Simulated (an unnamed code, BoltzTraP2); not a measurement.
# Strain and the band edges of YbI2

What does a small strain do to the gap and valleys of YbI2? The cell was relaxed beforehand at this level; its volume lies 13.3 % under that of the starting entry.

Calculated with the unnamed code; DFT PBEsol, scalar-relativistic, plane waves, PAW.

## 1. The starting structure

The structure is trigonal, space group P-3m1 (No. 164). Conventional cell: a = 4.360 Å, b = 4.360 Å, c = 7.111 Å, α = 90.00°, β = 90.00°, γ = 120.00°. Nearest to Yb lie 6 I at 3.08 Å. I has 3 Yb at 3.08 Å nearest. Farther neighbours and most contacts between anions are not listed.

## 2. Tighter thresholds

The runs that follow take small differences, which need a base closer to rest than an ordinary relaxation gives.

The input, input.yaml:

```yaml
crystal:
  lattice:
    - [4.3595227226, 0.0, 0.0]
    - [-2.1797613613, 3.7754574261, 0.0]
    - [0.0, 0.0, 7.1114929064]
  atoms:
    - { symbol: Yb, position: [0.0, 0.0, 0.0] }
    - { symbol: I, position: [0.3333333333, 0.6666666667, 0.74939678] }
    - { symbol: I, position: [0.6666666667, 0.3333333333, 0.25060322] }
kpoints:
  mp_grid: { grid: [9, 9, 4] }
hamiltonian:
  xc: pbesol
scf:
  occupations: { method: fixed }
output:
  forces: true
  stress: true
  eigenvalues: true
  write_density: true
  write_potential: true
  elf: true
  volumetric_format: npy
relax:
  adjacent_minimum: "off"
  f_tol: 0.001
  max_steps: 60
  cell: { stress_tol: 0.01 }
```

Launch:

```console
> dft run input.yaml --threads 2 --pin off --max-ram 5120MiB --backend cpu --events-out ev --progress --plain --runs-dir out
```

Numbers of over 12 decimals in the logs are rounded to 6 here.

What it wrote:

```text
Engine: dft, x86_64-unknown-linux-gnu
Pseudopotentials: kind: paw
Pseudopotential: Yb, paw, valence charge 24, recommended cutoff 420 eV (normal), Yb.paw
Pseudopotential: I, paw, valence charge 17, recommended cutoff 420 eV (normal), I.paw
Functional definition: PBEsol
  exchange = pbesol_x
  correlation = pbesol_c
Crystal: 3 atoms, lattice volume = 117.049 Å³
[...]
F+E_penalty+E_count = -28545.58973829 eV   max|allowed force component| = 4.883e-6 eV/Å   (the final SCF, on the basis selected at the relaxed cell)
  cell:  # Å, volume = 116.8307 Å³
    - [4.356470, 0, -5.661906041479032e-19]
    - [-2.178235, 3.772814, 2.8309530207394843e-19]
    - [-9.236012107976588e-19, 0, 7.108153]
  atoms:
    - { symbol: Yb, position: [0, 0, 0] }
    - { symbol: I, position: [0.333333, 0.666667, 0.749096] }
    - { symbol: I, position: [0.666667, 0.333333, 0.250904] }
[key lines of the parts left out:]
SCF converged after 8 iterations
Free energy (F): -28545.589738 eV
Fermi energy:    8.472382 eV
P = ⅓ Tr σ = -0.0005 GPa (-0.005 kbar)
```

It took 14 s on 2 threads of Intel Xeon 6975P-C (Granite Rapids), shared host; peak memory 0.54 GiB.

Little changed from the start: no atom moved by 0.005 Å and no cell edge by 0.1 %.

This step gave:

```
free energy                         : -28545.5897 eV
pressure                            : -4.64e-4 GPa
energy per atom                     : -9515.1966 eV
volume per atom                     : 38.94 Å³
VBM k                               : 0, 0, 0
CBM k                               : 0, 0.4444, 0
gap on the ground-state mesh        : 0.7029 eV
direct gap on the ground-state mesh : 0.7473 eV
```

## 3. Curvature at the band edges

The curvature is taken from levels at small steps around each extremum, in 13 directions and at two step lengths.

The input, input.yaml:

```yaml
crystal:
  lattice:
    - [4.3564702381, 0.0, 0.0]
    - [-2.178235119, 3.772813897, 0.0]
    - [0.0, 0.0, 7.1081532266]
  atoms:
    - { symbol: Yb, position: [0.0, 0.0, 0.0] }
    - { symbol: I, position: [0.3333333333, 0.6666666667, 0.7490959468] }
    - { symbol: I, position: [0.6666666667, 0.3333333333, 0.2509040532] }
kpoints:
  mp_grid: { grid: [9, 9, 4] }
hamiltonian:
  xc: pbesol
scf:
  occupations: { method: gaussian, width: 0.01 }
  n_extra_bands: 9
output:
  eigenvalues: true
  eigenstates:
    kpoints:
      - [0.0, -0.5, 0.0]
      - [0.00554683, -0.502773415, 0.0]
      - [0.0, -0.495196304, 0.0]
      - [0.0, -0.5, 0.009050382]
      - [0.003922201, -0.498564375, 0.0]
      - [0.003922201, -0.505357827, 0.0]
      - [0.003922201, -0.501961101, 0.006399586]
      - [0.003922201, -0.501961101, -0.006399586]
      [... 204 more points cut here ...]
checkpoint:
  read: start.run
  write: ck
  compress: false
  write_wavefunctions: false
  write_every: 100000
```

What it wrote:

```text
Warning: checkpoint.read: basis.xc_grid differs: saved 2, current 1 (points along each axis for each point of the dense box; where the key is left out runs that use forces, runs that use the stress, dielectric runs by a finite field, finite-displacement phonons, runs of phonons.displacement_patterns under a GGA or a meta-GGA, phonons by method: dfpt, dielectric runs by the response, runs on support functions, runs on [...]
[...]
--- Band table (eV; the first three rows and the last of 43) ---
  k-point 0: bands = [... 25 lower, 8.3936, 8.4653, 8.4727, 8.4727, 9.7619, 10.5315, 10.6060, 10.6060, ... 5 higher]
  k-point 1: bands = [... 25 lower, 8.3936, 8.4416, 8.4679, 8.4679, 10.0748, 10.5712, 10.5712, 10.8064, ... 5 higher]
  k-point 2: bands = [... 25 lower, 8.3936, 8.4311, 8.4633, 8.4633, 10.1225, 10.5375, 10.5375, 11.2949, ... 5 higher]
  k-point 42: bands = [... 25 lower, 8.3589, 8.3788, 8.3788, 8.3856, 10.8667, 10.8667, 11.1302, 12.7022, ... 5 higher]
[key lines of the parts left out:]
SCF converged after 3 iterations
Free energy (F): -28545.589746 eV
Fermi energy:    8.823898 eV
```

Wall time 9.9 s (2 threads); peak memory 0.71 GiB.

Numbers from this step:

```
gap                                 : 0.6712 eV
gap on the ground-state mesh        : 0.7026 eV
direct gap on the ground-state mesh : 0.7470 eV
least direct gap at the extrema     : 0.7154 eV
```

Principal masses from central differences at 0.008 and 0.03 1/Å; none where several bands meet, where no mass tensor could be fitted or where the gap at the point is too small for a parabola. Band extrema:

| band | point | k1 | k2 | k3 | valleys in the zone | degeneracy | E - E_VBM (eV) | direct gap there (eV) | m1 (m_e) | m2 (m_e) | m3 (m_e) | DOS mass of one valley (m_e) | conductivity mass (m_e) | non-parabolicity (1/eV) |
| --- | --- | --- | --- | --- | --- | --- | --- | --- | --- | --- | --- | --- | --- | --- |
| conduction | M | 0 | -0.5 | 0 | 3 | 1 | 0.6712 | 0.7154 | 0.223 | 1.01 | 2.74 | 0.85 | 0.513 | - |
| conduction | Γ | 0 | 0 | 0 | 1 | 1 | 1.289 | 1.289 | 0.224 | 0.224 | 0.299 | 0.247 | 0.245 | - |
| valence | Γ | 0 | 0 | 0 | 1 | 2 | 0 | 1.289 | - | - | - | - | - | - |
| valence | L | 0 | -0.5 | -0.5 | 3 | 1 | -0.0371 | 0.8372 | - | - | - | - | - | - |

The refined gap is 0.671 eV, 32 meV under the value on the ground-state mesh, which misses an extremum. Spin–orbit coupling is left out, and with these heavy atoms it can move the edges and change the masses.

## 4. Strained cell: uniform, +0.5 %

Uniform scaling of the cell gives the volume potentials and the stiffness against it.

The cell differs from the one that the last finished run ended in (a 4.356 → 4.378 Å, b 4.356 → 4.378 Å, c 7.108 → 7.144 Å).

The input, input.yaml:

```yaml
crystal:
  lattice:
    - [4.3782525893, 0.0, 0.0]
    - [-2.1891262946, 3.7916779665, 0.0]
    - [0.0, 0.0, 7.1436939928]
  atoms:
    - { symbol: Yb, position: [0.0, 0.0, 0.0] }
    - { symbol: I, position: [0.3333333333, 0.6666666667, 0.7490959468] }
    - { symbol: I, position: [0.6666666667, 0.3333333333, 0.2509040532] }
kpoints:
  mp_grid: { grid: [6, 6, 4] }
hamiltonian:
  xc: pbesol
scf:
  occupations: { method: gaussian, width: 0.01 }
  n_extra_bands: 7
output:
  forces: true
  stress: true
  eigenvalues: true
  eigenstates:
    kpoints:
      - [0.5, 0.5, 0.0]
      - [0.0, 0.5, 0.0]
      - [0.5, 0.0, 0.0]
      - [0.0, 0.0, 0.0]
      - [0.0, 0.0, 0.0]
  write_potential: true
  volumetric_format: npy
relax:
  adjacent_minimum: "off"
  f_tol: 0.002
  max_steps: 30
```

What it wrote:

```text
[...]
k-point 23: bands = [... 25 lower, 8.1939, 8.2130, 8.2130, 8.2195, 10.7187, 10.7187, 10.9292, 12.4722, ... 3 higher]
--- Relaxed structure (4 steps of the walk, 4 accepted, 0 SCFs on fresh bases) ---
  F+E_penalty+E_count = -28545.58762984 eV   max|allowed force component| = 4.128e-4 eV/Å
  atoms:
    - { symbol: Yb, position: [0, 0, 0.0] }
    - { symbol: I, position: [0.333333, 0.666667, 0.751485] }
    - { symbol: I, position: [0.666667, 0.333333, 0.248515] }
[key lines of the parts left out:]
SCF converged after 4 iterations
Free energy (F): -28545.587630 eV
Fermi energy:    8.650786 eV
P = ⅓ Tr σ = -0.1402 GPa (-1.402 kbar)
```

Elapsed: 6.3 s, on 2 threads; peak memory 0.49 GiB; 12 s of CPU time.

Relaxation path:

| step | energy less that of the first step (eV) | largest force component (eV/Å) |
| --- | --- | --- |
| 1 | 0.0000 | 0.0705 |
| 2 | -0.0010 | 0.0262 |
| 3 | -0.0012 | 0.0004 |
| 4 | -0.0012 | 0.0004 |

Forces are held to the 12 operations that the run works with; a distortion that breaks them can't arise in this run.

The atoms that moved most (Å):

| atom | dx | dy | dz | length |
| --- | --- | --- | --- | --- |
| I2 | 0.000 | 0.000 | 0.017 | 0.017 |
| I3 | 0.000 | 0.000 | -0.017 | 0.017 |

The relaxed structure:

```xyz
3
Lattice="4.3783 0.0000 0.0000 -2.1891 3.7917 0.0000 0.0000 0.0000 7.1437" Properties=species:S:1:pos:R:3 pbc="T T T"
Yb    0.0000    0.0000    0.0000
I     0.0000    2.5278    5.3684
I     2.1891    1.2639    1.7753
```

From the run's Fermi level; bands 1 to 29 are filled. Levels at the listed points:

| k1 | k2 | k3 | band 27 (eV) | band 28 (eV) | band 29 (eV) | band 30 (eV) | band 31 (eV) | band 32 (eV) |
| --- | --- | --- | --- | --- | --- | --- | --- | --- |
| 0.5 | 0.5 | 0 | -0.4374 | -0.4203 | -0.3889 | 0.3461 | 2.346 | 2.855 |
| 0 | 0.5 | 0 | -0.4374 | -0.4203 | -0.3889 | 0.3461 | 2.346 | 2.855 |
| 0.5 | 0 | 0 | -0.4374 | -0.4203 | -0.3889 | 0.3461 | 2.346 | 2.855 |
| 0 | 0 | 0 | -0.3518 | -0.346 | -0.346 | 0.9001 | 1.748 | 1.772 |
| 0 | 0 | 0 | -0.3518 | -0.346 | -0.346 | 0.9001 | 1.748 | 1.772 |

The pressure is -0.14 GPa.

## 5. Strained cell: uniform, -0.5 %

The same strain reversed: the difference of the two runs gives the linear term.

The cell differs from the one that the last finished run ended in (a 4.378 → 4.335 Å, b 4.378 → 4.335 Å, c 7.144 → 7.073 Å).

Changes to input.yaml since step 4:

```diff
@@ -2,5 +2,5 @@
   lattice:
-    - [4.3782525893, 0.0, 0.0]
-    - [-2.1891262946, 3.7916779665, 0.0]
-    - [0.0, 0.0, 7.1436939928]
+    - [4.3346878869, 0.0, 0.0]
+    - [-2.1673439434, 3.7539498275, 0.0]
+    - [0.0, 0.0, 7.0726124605]
   atoms:
```

What it wrote:

```text
[...]
Crystal: 3 atoms, lattice volume = 115.087 Å³
Basis set: ecut = 420 eV, 2273 PW (Γ), exchange–correlation on 60×60×96 points (8 copies of the dense FFT grid, shifted against one another)
Bands: 36, of which v1, the nominal top of the filled ones, is band 29 counted from 1 (28 counted from 0)
Symmetry: 12 space group operations
[...]
k-point 23: bands = [... 25 lower, 8.5375, 8.5580, 8.5580, 8.5646, 11.0184, 11.0184, 11.3383, 12.9376, ... 3 higher]
--- Relaxed structure (4 steps of the walk, 4 accepted, 0 SCFs on fresh bases) ---
  F+E_penalty+E_count = -28545.58736354 eV   max|allowed force component| = 5.089e-4 eV/Å
  atoms:
    - { symbol: Yb, position: [0, 0, 1.6351557840567912e-19] }
    - { symbol: I, position: [0.333333, 0.666667, 0.746641] }
    - { symbol: I, position: [0.666667, 0.333333, 0.253359] }
[key lines of the parts left out:]
SCF converged after 4 iterations
Free energy (F): -28545.587364 eV
Fermi energy:    8.974367 eV
P = ⅓ Tr σ = 0.1747 GPa (1.747 kbar)
```

Run time: 6.3 s. Hardware: 2 threads; peak memory 0.5 GiB.

Relaxation path:

| step | energy less that of the first step (eV) | largest force component (eV/Å) |
| --- | --- | --- |
| 1 | 0.0000 | 0.0762 |
| 2 | -0.0010 | 0.0356 |
| 3 | -0.0013 | 0.0005 |
| 4 | -0.0013 | 0.0005 |

The run keeps the 12 symmetry operations that it works with, so distortions that break them were not tested.

The atoms that moved most (Å):

| atom | dx | dy | dz | length |
| --- | --- | --- | --- | --- |
| I2 | 0.000 | 0.000 | -0.017 | 0.017 |
| I3 | 0.000 | 0.000 | 0.017 | 0.017 |

The relaxed structure:

```cif
data_structure
_symmetry_space_group_name_H-M 'P 1'
_symmetry_Int_Tables_number 1
_cell_length_a 4.3347
_cell_length_b 4.3347
_cell_length_c 7.0726
_cell_angle_alpha 90.000
_cell_angle_beta 90.000
_cell_angle_gamma 120.000
_cell_volume 115.09
loop_
_atom_site_label
_atom_site_type_symbol
_atom_site_fract_x
_atom_site_fract_y
_atom_site_fract_z
_atom_site_occupancy
Yb1 Yb 0.00000 0.00000 0.00000 1
I2 I 0.33333 0.66667 0.74664 1
I3 I 0.66667 0.33333 0.25336 1
```

From the run's Fermi level; bands 1 to 29 are filled. Levels at the listed points:

| k1 | k2 | k3 | band 27 (eV) | band 28 (eV) | band 29 (eV) | band 30 (eV) | band 31 (eV) | band 32 (eV) |
| --- | --- | --- | --- | --- | --- | --- | --- | --- |
| 0.5 | 0.5 | 0 | -0.4177 | -0.3995 | -0.3657 | 0.3202 | 2.43 | 2.91 |
| 0 | 0.5 | 0 | -0.4177 | -0.3995 | -0.3657 | 0.3202 | 2.43 | 2.91 |
| 0.5 | 0 | 0 | -0.4177 | -0.3995 | -0.3657 | 0.3202 | 2.43 | 2.91 |
| 0 | 0 | 0 | -0.3295 | -0.3201 | -0.3201 | 1.004 | 1.695 | 1.821 |
| 0 | 0 | 0 | -0.3295 | -0.3201 | -0.3201 | 1.004 | 1.695 | 1.821 |

The pressure is 0.17 GPa.

First to last step the energy falls by 0.001 eV; the largest move, 0.017 Å, is that of I2 and 1 other atom alike.

## 6. Strained cell: along x, +0.5 %

A stretch along x gives the potentials and stresses for that axis.

The cell differs from the one that the last finished run ended in (a 4.335 → 4.378 Å, b 4.335 → 4.362 Å, c 7.073 → 7.108 Å).

Changes to input.yaml since step 5:

```diff
@@ -2,5 +2,5 @@
   lattice:
-    - [4.3346878869, 0.0, 0.0]
-    - [-2.1673439434, 3.7539498275, 0.0]
-    - [0.0, 0.0, 7.0726124605]
+    - [4.3782525893, 0.0, 0.0]
+    - [-2.1891262946, 3.772813897, 0.0]
+    - [0.0, 0.0, 7.1081532266]
   atoms:
```

What it wrote:

```text
[...]
Crystal: 3 atoms, lattice volume = 117.415 Å³
Basis set: ecut = 420 eV, 2297 PW (Γ), exchange–correlation on 60×60×96 points (8 copies of the dense FFT grid, shifted against one another)
Bands: 36, of which v1, the nominal top of the filled ones, is band 29 counted from 1 (28 counted from 0)
Symmetry: 4 space group operations
[...]
k-point 46: bands = [... 25 lower, 8.3152, 8.3283, 8.3324, 8.3434, 9.8707, 10.9006, 11.6726, 11.9997, ... 3 higher]
--- Relaxed structure (3 steps of the walk, 3 accepted, 0 SCFs on fresh bases) ---
  F+E_penalty+E_count = -28545.58815446 eV   max|allowed force component| = 9.240e-4 eV/Å
  atoms:
    - { symbol: Yb, position: [0, 0, 0] }
    - { symbol: I, position: [0.333786, 0.667572, 0.749737] }
    - { symbol: I, position: [0.666214, 0.332428, 0.250263] }
[key lines of the parts left out:]
SCF converged after 6 iterations
Free energy (F): -28545.588154 eV
Fermi energy:    8.758389 eV
P = ⅓ Tr σ = -0.0532 GPa (-0.532 kbar)
```

Elapsed: 9.1 s, on 2 threads; peak memory 0.55 GiB; 18 s of CPU time.

Relaxation path:

| step | energy less that of the first step (eV) | largest force component (eV/Å) |
| --- | --- | --- |
| 1 | 0.0000 | 0.0186 |
| 2 | -0.0001 | 0.0074 |
| 3 | -0.0001 | 0.0009 |

The run keeps the 4 symmetry operations that it works with, so distortions that break them were not tested.

Final coordinates:

```xyz
3
Lattice="4.3783 0.0000 0.0000 -2.1891 3.7728 0.0000 0.0000 0.0000 7.1082" Properties=species:S:1:pos:R:3 pbc="T T T"
Yb    0.0000    0.0000    0.0000
I     0.0000    2.5186    5.3292
I     2.1891    1.2542    1.7789
```

From the run's Fermi level; bands 1 to 29 are filled. Levels at the listed points:

| k1 | k2 | k3 | band 27 (eV) | band 28 (eV) | band 29 (eV) | band 30 (eV) | band 31 (eV) | band 32 (eV) |
| --- | --- | --- | --- | --- | --- | --- | --- | --- |
| 0.5 | 0.5 | 0 | -0.4303 | -0.4132 | -0.3809 | 0.3403 | 2.368 | 2.881 |
| 0 | 0.5 | 0 | -0.43 | -0.4122 | -0.3811 | 0.3369 | 2.382 | 2.862 |
| 0.5 | 0 | 0 | -0.4303 | -0.4132 | -0.3809 | 0.3403 | 2.368 | 2.881 |
| 0 | 0 | 0 | -0.3436 | -0.3375 | -0.3369 | 0.9286 | 1.74 | 1.766 |
| 0 | 0 | 0 | -0.3436 | -0.3375 | -0.3369 | 0.9286 | 1.74 | 1.766 |

First to last step the energy falls by 0.000 eV; the largest move, 0.006 Å, is that of I2 and 1 other atom alike.

## 7. Strained cell: along x, -0.5 %

The same strain reversed: the difference of the two runs gives the linear term.

The cell differs from the one that the last finished run ended in (a 4.378 → 4.335 Å, b 4.362 → 4.351 Å, γ 120.1 → 119.9°).

Changes to input.yaml since step 6:

```diff
@@ -2,4 +2,4 @@
   lattice:
-    - [4.3782525893, 0.0, 0.0]
-    - [-2.1891262946, 3.772813897, 0.0]
+    - [4.3346878869, 0.0, 0.0]
+    - [-2.1673439434, 3.772813897, 0.0]
     - [0.0, 0.0, 7.1081532266]
```

What it wrote:

```text
[...]
Crystal: 3 atoms, lattice volume = 116.247 Å³
Basis set: ecut = 420 eV, 2289 PW (Γ), exchange–correlation on 60×60×96 points (8 copies of the dense FFT grid, shifted against one another)
Bands: 36, of which v1, the nominal top of the filled ones, is band 29 counted from 1 (28 counted from 0)
Symmetry: 4 space group operations
[...]
k-point 46: bands = [... 25 lower, 8.4270, 8.4397, 8.4446, 8.4557, 9.9626, 11.0097, 11.8111, 12.1387, ... 3 higher]
--- Relaxed structure (3 steps of the walk, 3 accepted, 0 SCFs on fresh bases) ---
  F+E_penalty+E_count = -28545.58803341 eV   max|allowed force component| = 1.048e-3 eV/Å
  atoms:
    - { symbol: Yb, position: [0, 0, 0.0] }
    - { symbol: I, position: [0.332883, 0.665765, 0.748386] }
    - { symbol: I, position: [0.667117, 0.334235, 0.251614] }
[key lines of the parts left out:]
SCF converged after 6 iterations
Free energy (F): -28545.588033 eV
Fermi energy:    8.862903 eV
P = ⅓ Tr σ = 0.0753 GPa (0.753 kbar)
```

It took 9.1 s on 2 threads; peak memory 0.55 GiB.

Step by step:

| step | energy less that of the first step (eV) | largest force component (eV/Å) |
| --- | --- | --- |
| 1 | 0.0000 | 0.0214 |
| 2 | -0.0001 | 0.0093 |
| 3 | -0.0001 | 0.0010 |

The run keeps the 4 symmetry operations that it works with, so distortions that break them were not tested.

Final coordinates:

```cif
data_structure
_symmetry_space_group_name_H-M 'P 1'
_symmetry_Int_Tables_number 1
_cell_length_a 4.3347
_cell_length_b 4.3510
_cell_length_c 7.1082
_cell_angle_alpha 90.000
_cell_angle_beta 90.000
_cell_angle_gamma 119.876
_cell_volume 116.25
loop_
_atom_site_label
_atom_site_type_symbol
_atom_site_fract_x
_atom_site_fract_y
_atom_site_fract_z
_atom_site_occupancy
Yb1 Yb 0.00000 0.00000 0.00000 1
I2 I 0.33288 0.66577 0.74839 1
I3 I 0.66712 0.33423 0.25161 1
```

From the run's Fermi level; bands 1 to 29 are filled. Levels at the listed points:

| k1 | k2 | k3 | band 27 (eV) | band 28 (eV) | band 29 (eV) | band 30 (eV) | band 31 (eV) | band 32 (eV) |
| --- | --- | --- | --- | --- | --- | --- | --- | --- |
| 0.5 | 0.5 | 0 | -0.4235 | -0.4055 | -0.3726 | 0.3277 | 2.408 | 2.884 |
| 0 | 0.5 | 0 | -0.424 | -0.4065 | -0.3723 | 0.3308 | 2.394 | 2.903 |
| 0.5 | 0 | 0 | -0.4235 | -0.4055 | -0.3726 | 0.3277 | 2.408 | 2.884 |
| 0 | 0 | 0 | -0.3365 | -0.3282 | -0.3276 | 0.9739 | 1.702 | 1.787 |
| 0 | 0 | 0 | -0.3365 | -0.3282 | -0.3276 | 0.9739 | 1.702 | 1.787 |

From the first step to the last the energy fell by 0.000 eV, and the largest move was 0.006 Å (I2 and 1 other atom alike).

[end of part 1 of 2]

[Launcher and loader lines and one remark on files are left out of these logs.]

[Logs are printed without paths, hosts, clocks, repeated set-up lines and the standing remarks that a program may print on its own settings, such as how far it seeks lower states.]

[Hosts, paths, dates, database ids (printed as entryN), source tags and the programs' standing remarks are cut or masked in the printed files.]
